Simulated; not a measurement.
# O_i (4-fold void) in ThSiO4 (I4_1/amd), charge 0, part 2 of 2

Wanted: the geometry of O_i (4-fold void) at charge 0 in ThSiO4 (I4_1/amd), and the states that it brings. We take a cell of 48 host atoms with 1 O put in.

Plane-wave PAW DFT, PBEsol; relaxation and single points of a defect supercell.

So far. Step 2 (Relaxing the atoms, PBEsol): Among the atoms that came to bonding distance: O26–O49 1.49 Å (from 2.00).

### 3. Single point on the relaxed structure

Level of this step: plane-wave PAW DFT, PBEsol; single point of a neutral defect supercell on the structure relaxed with PBEsol.

This run also reports how far each state near the gap is spread.

Contents of q0.point/input.yaml:

```yaml
crystal:
  checkpoint: "../q0.relax.run"
  host: checkpoint
basis:
  ecutwfc: 420
  xc_grid: 2
hamiltonian:
  xc: pbesol
kpoints:
  mp_grid: { grid: [1, 1, 1], shift: [0.25, 0.25, 0.25] }
scf:
  occupations: { method: fixed }
  max_iter: 60
output:
  forces: true
  eigenvalues: true
  charged_corrections:
    epsilon: [3.7, 3.7, 3.93]
    static_epsilon: [13.47, 13.47, 11.97]
    defect_position: [0.5367, 0.5883, 0.7133]
  eigenstates: { localisation: true }
  populations: true
  band_densities: [{ bands: [v1, v1] }, { bands: [c1, c1] }]
  write_density: true
  write_potential: true
  volumetric_format: npy
checkpoint:
  read: "../q0.relax.run"
  write: "../q0.point.run"
  compress: false
  write_wavefunctions: false
  write_every: 100000
```

On the command line:

```bash
dft run input.yaml --threads 4 --pin off --max-ram 7536MiB --backend cpu --events-out ev --progress --plain --runs-dir out
```

Numbers of over 12 decimals in the logs are rounded to 6 here.

The log of the run:

```text
[...]
crystal.checkpoint: the structure is that of <dir>, a `relax` run, at its step 12: its result, under pbesol at a charge of 0 e; 49 atoms read, 0 with a starting moment; crystal.structure_sha256 for this input is
Th: projections on atomic orbitals take those of the free atom [Xe 4f14 5d10] 5f0 6s2 6p6 6d2 7s2, of charge +0.00 (hamiltonian.pseudopotentials.projection_atoms); [...]
[...]
Crystal: 49 atoms, lattice volume = 640.664 Å³
Basis set: ecut = 420 eV, 12505 PW (Γ), exchange–correlation on 128×128×144 points (8 copies of the dense FFT grid, shifted against one another)
Bands: 212, of which v1, the nominal top of the filled ones, is band 163 counted from 1 (162 counted from 0)
Symmetry: 1 space group operations
[...]
k-points: 1
[...]
Stability of the state it starts from, as read at its close in the unpolarized treatment: not read negative (Ritz values of 1 − χ₀K, real part plus size of imaginary part, from 1.1 to 1.4, by its mixing steps under no symmetry)
[...]
SCF iter   1: F=—  HF=-128006.868143 eV  |F-HF|=—  |Δ(HF+E_count)|=         —  Δρ=1.31e-6  dr2=1.23e-8  ethr=1.20e-11  ⟨swp⟩=3.0  Hψ=512  notcnv=0
[...]
SCF iter   2: F=-128006.868143 eV  HF=-128006.868143 eV  |F-HF|=1.70e-9  |Δ(HF+E_count)|=   2.27e-9  Δρ=7.55e-7  dr2=5.19e-9  ethr=3.78e-12  ⟨swp⟩=8.0  Hψ=1127  notcnv=0
SCF 1 converged in 2 iterations: F = -128006.868143 eV  dr2 = 5.19e-9
[...]
SCF converged after 2 iterations
Free energy (F): -128006.868143 eV
[...]
Internal energy: -128006.868143 eV  (E = F + TS)
E sigma→0 (E₀):  -128006.868143 eV
Fermi energy:    7.887778 eV
[...]
--- Forces (eV/Å), atoms counted from 1 ---
  atom   1  Th    -0.00105362    -0.00103881     0.00128276
  atom   2  Th    -0.00128026     0.00093418     0.00064962
  atom   3  Th     0.00222484     0.00431033     0.00116271
  [... 2 atoms left out ...]
  atom   6  Th     0.00105453    -0.00161772     0.00169612
  [... 9 atoms left out ...]
  atom  16  Si    -0.00087173    -0.00070166     0.00103032
  [... 1 atom left out ...]
  atom  18  O      0.00241295     0.00268114    -0.00330511
  [... 5 atoms left out ...]
  atom  24  O     -0.00003906     0.00007052    -0.00020243
  [... 1 atom left out ...]
  atom  26  O     -0.00365442     0.00531131     0.00347488
  [... 8 atoms left out ...]
  atom  35  O     -0.00093056    -0.00053381    -0.00059646
  [... 3 atoms left out ...]
  atom  39  O      0.00198284    -0.00150954    -0.00048246
  [... 7 atoms left out ...]
  atom  47  O      0.00232224    -0.00071809     0.00217677
  [... 1 atom left out ...]
  atom  49  O      0.00400164    -0.00203411    -0.00034379
  max |Σ_I F_I| component: 4.18e-5 eV/Å
--- Band table (eV) ---
[...]
--- Löwdin populations: 49 sites ---
  site symbol       q [e]
     0     Th     10.8092
     1     Th     10.7981
     2     Th     10.8418
  [... 2 atoms left out ...]
     5     Th     10.8281
  [... 9 atoms left out ...]
    15     Si      2.3641
  [... 1 atom left out ...]
    17      O      6.6170
  [... 5 atoms left out ...]
    23      O      6.6418
  [... 1 atom left out ...]
    25      O      6.3231
  [... 8 atoms left out ...]
    34      O      6.6435
  [... 3 atoms left out ...]
    38      O      6.6300
  [... 7 atoms left out ...]
    46      O      6.6323
  [... 1 atom left out ...]
    48      O      6.2473
  spilling = 0.007252 (of n_electrons = 326.000000)
--- Band densities, each state counted as filled ---
  window                                       electrons  max residual (eV)  cut levels
  bands: [v1, v1]                               2.000000             1.1e-9           0
  bands: [c1, c1]                               2.000000             4.3e-5           0
```

The job ended after 7.1 s (4 threads of Arm Neoverse V1, shared host; peak memory 1 GiB; 26 s of CPU time).

States next to the filling edge at the first k-point, on the run's own zero (eigenstates.tsv). The participation number counts the atoms that a state is spread over, of 49; bands count from 0.

| spin | band | energy (eV) | occupation | participation | largest share on | share |
| --- | --- | --- | --- | --- | --- | --- |
| both | 157 | 7.448 | 2.00 | 21.3 | O18 | 0.11 |
| both | 158 | 7.479 | 2.00 | 30.2 | O19 | 0.07 |
| both | 159 | 7.538 | 2.00 | 15.8 | O36 | 0.09 |
| both | 160 | 7.575 | 2.00 | 17.9 | O49 | 0.14 |
| both | 161 | 7.635 | 2.00 | 32.0 | O47 | 0.05 |
| both | 162 | 7.888 | 2.00 | 5.8 | O49 | 0.36 |
| both | 163 | 12.379 | 0.00 | 2.9 | O49 | 0.44 |
| both | 164 | 12.894 | 0.00 | 15.7 | Th3 | 0.12 |
| both | 165 | 12.999 | 0.00 | 12.8 | Th6 | 0.13 |
| both | 166 | 13.036 | 0.00 | 10.8 | Th3 | 0.17 |
| both | 167 | 13.079 | 0.00 | 10.6 | Th2 | 0.15 |

Under PBEsol at one point at (¼, ¼, ¼), the highest filled state is spread over 6 of 49 atoms, and the lowest empty one, 4.49 eV above it, is spread over 3 of 49 atoms.

Valence electrons by atom (Löwdin), nearest atoms first, with the excess over far atoms of the same element, which can also hold differences between inequivalent host sites (the log counts sites from 0):

| atom | distance from the centre (Å) | electrons | excess |
| --- | --- | --- | --- |
| O49 | 1.15 | 6.247 | -0.387 |
| O39 | 2.07 | 6.630 | -0.004 |
| O35 | 2.09 | 6.643 | 0.010 |
| O18 | 2.17 | 6.617 | -0.017 |
| Th6 | 2.35 | 10.828 | 0.019 |
| Th3 | 2.42 | 10.842 | 0.033 |
| O26 | 2.46 | 6.323 | -0.311 |
| O47 | 2.89 | 6.632 | -0.002 |

Smooth density of the highest filled band in the ac plane at fractional y = 0.588, through the centre, with atoms of Th and Si and O within 0.45 Å of it.

Values in units of 1e-1 Å⁻³, 13 rows by 16 columns, each cell a mean:
```
0.0 0.0 0.2 2.5 3.5 0.1 0.0 0.0 0.0 0.0 0.0 0.1 0.1 0.0 0.0 0.0
0.0 0.0 0.0 0.1 0.2 0.1 0.1 0.0 0.0 0.0 0.0 0.0 0.1 0.0 0.0 0.0
0.0 0.0 0.0 0.0 0.0 0.2 4.9 1.5 0.1 0.0 0.0 0.0 0.0 0.0 0.0 0.0
0.0 0.0 0.0 0.0 0.0 0.0 0.8 1.2 0.2 0.0 0.0 0.0 0.0 0.0 0.0 0.0
0.0 0.0 0.0 0.0 0.0 0.0 0.0 0.0 0.0 0.0 0.0 0.0 0.0 0.0 0.0 0.0
0.0 0.0 0.0 0.0 0.0 0.0 0.0 0.1 0.1 0.0 0.0 0.0 0.0 0.0 0.0 0.0
0.0 0.0 0.0 0.0 0.0 0.0 0.0 0.0 0.0 0.0 0.0 0.0 0.0 0.0 0.0 0.0
0.0 0.0 0.0 0.0 0.0 0.0 0.0 0.0 0.0 0.0 0.0 0.0 0.0 0.0 0.0 0.0
0.0 0.0 0.0 0.0 0.0 0.0 0.0 0.0 0.0 0.0 0.0 0.0 0.0 0.0 0.0 0.0
0.0 0.0 0.0 0.0 0.0 0.0 0.0 0.0 0.0 0.0 0.1 0.0 0.0 0.0 0.0 0.0
0.0 0.0 0.0 0.0 0.0 0.0 0.0 0.0 0.0 0.0 0.0 0.0 0.0 0.0 0.0 0.0
0.0 0.0 0.0 0.0 0.0 0.0 0.0 0.0 0.0 0.0 0.0 0.0 0.0 0.0 0.0 0.2
0.1 0.0 0.2 0.8 0.3 0.0 0.0 0.0 0.0 0.0 0.0 0.0 0.0 0.0 0.1 0.1
```
Columns run along a (9.5 Å), rows up along c (10.1 Å). Atoms in or near the plane, at fractional coordinates: Th at (0.13, 0.37), Si at (0.11, 0.87), O at (0.87, 0.45), O at (0.25, 0.93), O at (0.93, 0.04), O at (0.76, 0.92), O at (0.40, 0.80).

Smooth density of the lowest empty band in the ac plane at fractional y = 0.588, through the centre, with atoms of Th and Si and O within 0.45 Å of it.

Ten steps, logarithmic in the rise over the least value, from '_' (0.0 Å⁻³) to '@' (1.7 Å⁻³), each cell a mean:
```
________..::--++==..__________________________________
__________..**%%##--__________________________________
__________..==****----::______________________________
______________..--%%@@**..____________________________
________________--%%@@##::____________________________
__________________--++####==::________________________
____________________..++**++--..______________________
______________________::--==--::..____________________
________________________....::....____________________
______________________________________________________
______________________________________________________
______________________________________________________
______________________________________________________
______________________________________________________
______________________________________________________
______________________________________________________
______________________________________________________
______________________________________________________
______________________________________________________
______________________________________________________
______..______________________________________________
____........__________________________________________
____..::----..______________________________________..
______..--==--________________________________________
```
Columns run along a (9.5 Å), rows up along c (10.1 Å). Atoms in or near the plane, at fractional coordinates: Th at (0.13, 0.37), Si at (0.11, 0.87), O at (0.87, 0.45), O at (0.25, 0.93), O at (0.93, 0.04), O at (0.76, 0.92), O at (0.40, 0.80).

Electrostatic potential energy in the ac plane at fractional y = 0.588, through the centre, with atoms of Th and Si and O within 0.45 Å of it. With pseudopotentials it is smooth inside the atoms' cores, unlike the true potential.

Values in eV, 13 rows by 16 columns, each cell a mean:
```
 -5 -25 -10 -14 -27   1  -3 -32 -37  -8   7 -21 -19   9  12   8
  2 -30 -39  -9  -6 -11  -3   0 -11  -5   6  -2 -27  -6  13  12
 13   6  -6  -1   8 -12 -37  -7  10   9  10  11   9  10  13  14
 15  14  13  12  12  12  -2  -3  13  14  14  14  13  12  13  14
 14  14  14  14  14  13  13  13  14  14  15  14  14  14  14  14
  9   9  12  14  14  12   8   6   9  14  14  14  14  13  13  11
 -8 -20  -8   8   6   5   3 -13  -7   9  13  13   9  -9   3   7
-14 -42 -41 -21   5   5   9  -3  -8   4  10   9   9 -15 -22   5
  5 -23 -40 -39  -4  11  14  12   9   9   8   7   4   6   6  11
 12   8  -3  -9   1  10  14  15  14  14   9   9   6   5   9  12
 14  14  13  11  10  11  12  13  14  15  14  13  11  10  10  12
 13  14  14  14  12   9   5   7  11  13  14  13  12  11  -6  -4
  0   9  11   5   8   6  -9 -23  -9   8  13  12  12  11   1 -20
```
Columns run along a (9.5 Å; values clipped at the 3rd and 97th percentile), rows up along c (10.1 Å). Atoms in or near the plane, at fractional coordinates: Th at (0.13, 0.37), Si at (0.11, 0.87), O at (0.87, 0.45), O at (0.25, 0.93), O at (0.93, 0.04), O at (0.76, 0.92), O at (0.40, 0.80).

From the caveats of place-levels on the PBEsol run of this state at one point at (¼, ¼, ¼), each cut to its opening words:

- charge 0: its displacements don't fall off away from the defect: farther atoms stand 0.045 Å off the host's places

### 4. Outcome

```
charge                                                                 : 0
total moment                                                           : none, the run has no spin polarisation
energy gained in the first finished relaxation of this state as set up : 4.82 eV, from the start as set up
largest displacement from the places given at the start                : 1.15 Å
neighbours of O49                                                      : O 1.49, Si 2.33, Th 2.39, Th 2.41, O 2.50, O 2.70, O 2.72 Å
highest filled state at the first k-point                              : spread over 6 of 49 atoms
lowest empty state at the first k-point                                : 4.49 eV above it, spread over 3 of 49 atoms
```

What this shows: At charge 0 the cell relaxes by 4.82 eV from its start (a figure that depends in part on that start) in its first finished relaxation; after the last one (PBEsol) atoms stand up to 1.15 Å from the places given at the start; at the first k-point the highest filled state is spread over 6 of 49 atoms and the lowest empty one lies 4.49 eV above it. place-levels (PBEsol) holds charge 0 at 0 μB (lowest) and 2 μB (1.72 eV over the lowest), and puts (+1/0) at 0.03 eV and (0/−1) at 2.15 eV above the valence top, with a gap of 4.98 eV. The energy fell by 4.816 eV from the randomly displaced start; against the sites as typed, O49 ends farthest off, by 1.15 Å, once the mean shift is taken out. O49 ends 1.15 Å from where it was put, so the defect's name tells the start alone. What this leaves open: one k-point off the zone centre stands for the whole zone; PBEsol makes the gap too small and tends to spread out bound carriers; spin–orbit coupling, which can matter with heavy atoms, is left out.

[Logs are printed without paths, hosts, clocks, repeated set-up lines and the standing remarks that a program may print on its own settings, such as how far it seeks lower states.]

[Hosts, paths, dates, database ids (printed as entryN), source tags and the programs' standing remarks are cut or masked in the printed files.]

[A defect's name tells the site on which it was built; relaxed atoms can leave that site.]

[For some hosts the program warned that the k-mesh of the response run may be too coarse for force constants and the static dielectric constant; such warnings are not shown here.]
